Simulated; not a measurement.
Rows from a G0W0 calculation on HfSiO4 (Hafnon) (G0W0 on PBE, plane waves, PAW; PAW set soft_1; 4×4×4 mesh, 292 empty bands, screening to 100 eV, plasmon pole, PAW set soft_1 files), in eV. Spin-orbit coupling is left out.

```csv
row,k,band,start,Σx,Σc at the solution,Vxc
A,"(0.000, 0.000, -0.500)",v1,8.858,-26.222,4.798,-20.470
B,Γ,c2,15.560,-12.209,-4.613,-18.175
C,Γ,v2,8.897,-26.359,4.888,-20.526
D,Γ,c1,15.289,-11.909,-4.922,-18.155
E,Γ,v1,9.442,-26.616,4.827,-20.948
F,"(0.000, 0.000, -0.500)",c1,14.915,-10.985,-4.591,-16.750
```

Work out each quasiparticle level and how far it moved.

The quasiparticle equation reads E = start + Σx + Σc(E) − Vxc.

```csv
row,E (eV),shift (eV)
A,7.904,−0.954
B,16.913,+1.353
C,7.951,−0.946
D,16.612,+1.323
E,8.601,−0.841
F,16.089,+1.175
```

The gap over the computed points goes from 5.47 eV to 7.49 eV.

Limits: not at the basis limit; no spin-orbit coupling.

Measured cost of this study's runs, whether or not they are used above (HfSiO4, 12 atoms), all on 1 × NVIDIA H100 80GB HBM3 (shared by up to 6 runs) with 3 threads of AMD EPYC 7R13 (Zen 3), shared host:

| run | level | k-mesh | cutoff | empty bands | screening cutoff | frequencies | runs | wall time |
| --- | --- | --- | --- | --- | --- | --- | --- | --- |
| G0W0 | PBE | 2×2×2 to 6×6×6 | 420 eV to 1240 eV | 103 to 1519 | 50 eV to 300 eV | contour deformation; plasmon pole | 14 | 13 s to 4.2 min each |
| G0W0 | LDA | 4×4×4 | 420 eV | 292 | 100 eV | contour deformation | 1 | 26 s |
| G0W0 | r2SCAN | 4×4×4 | 500 eV | 292 | 100 eV | contour deformation | 1 | 46 s |
| G0W0 | HSE06 | 4×4×4 | 420 eV | 292 | 100 eV | contour deformation | 1 | 1.7 min |
| G0W0 | PBE0 | 4×4×4 | 420 eV | 292 | 100 eV | contour deformation | 1 | 1.7 min |
| G0W0 | Hartree-Fock | 4×4×4 | 420 eV | 292 | 100 eV | contour deformation | 1 | 90 s |
| G0W0 | r2SCANh | 4×4×4 | 500 eV | 292 | 100 eV | contour deformation | 1 | 83 s |
| G0W0 (altered settings) | PBE | 4×4×4 | 420 eV | 292 | 100 eV | contour deformation | 1 | 9.8 s |

[Paths, hosts, dates, memory and timing lines, banners, echoed tables and standing remarks are left out of the program output.]

[Logs are printed without paths, hosts, clocks, repeated set-up lines and the standing remarks that a program may print on its own settings, such as how far it seeks lower states.]

[Runs of the session that timed out or met a known fault of the program may be left out.]

[Cells called generated may have been cut or substituted from an entry of the Crystallography Open Database or the Materials Project.]

[Hosts, paths, dates, database ids (printed as entryN), source tags and the programs' standing remarks are cut or masked in the printed files.]
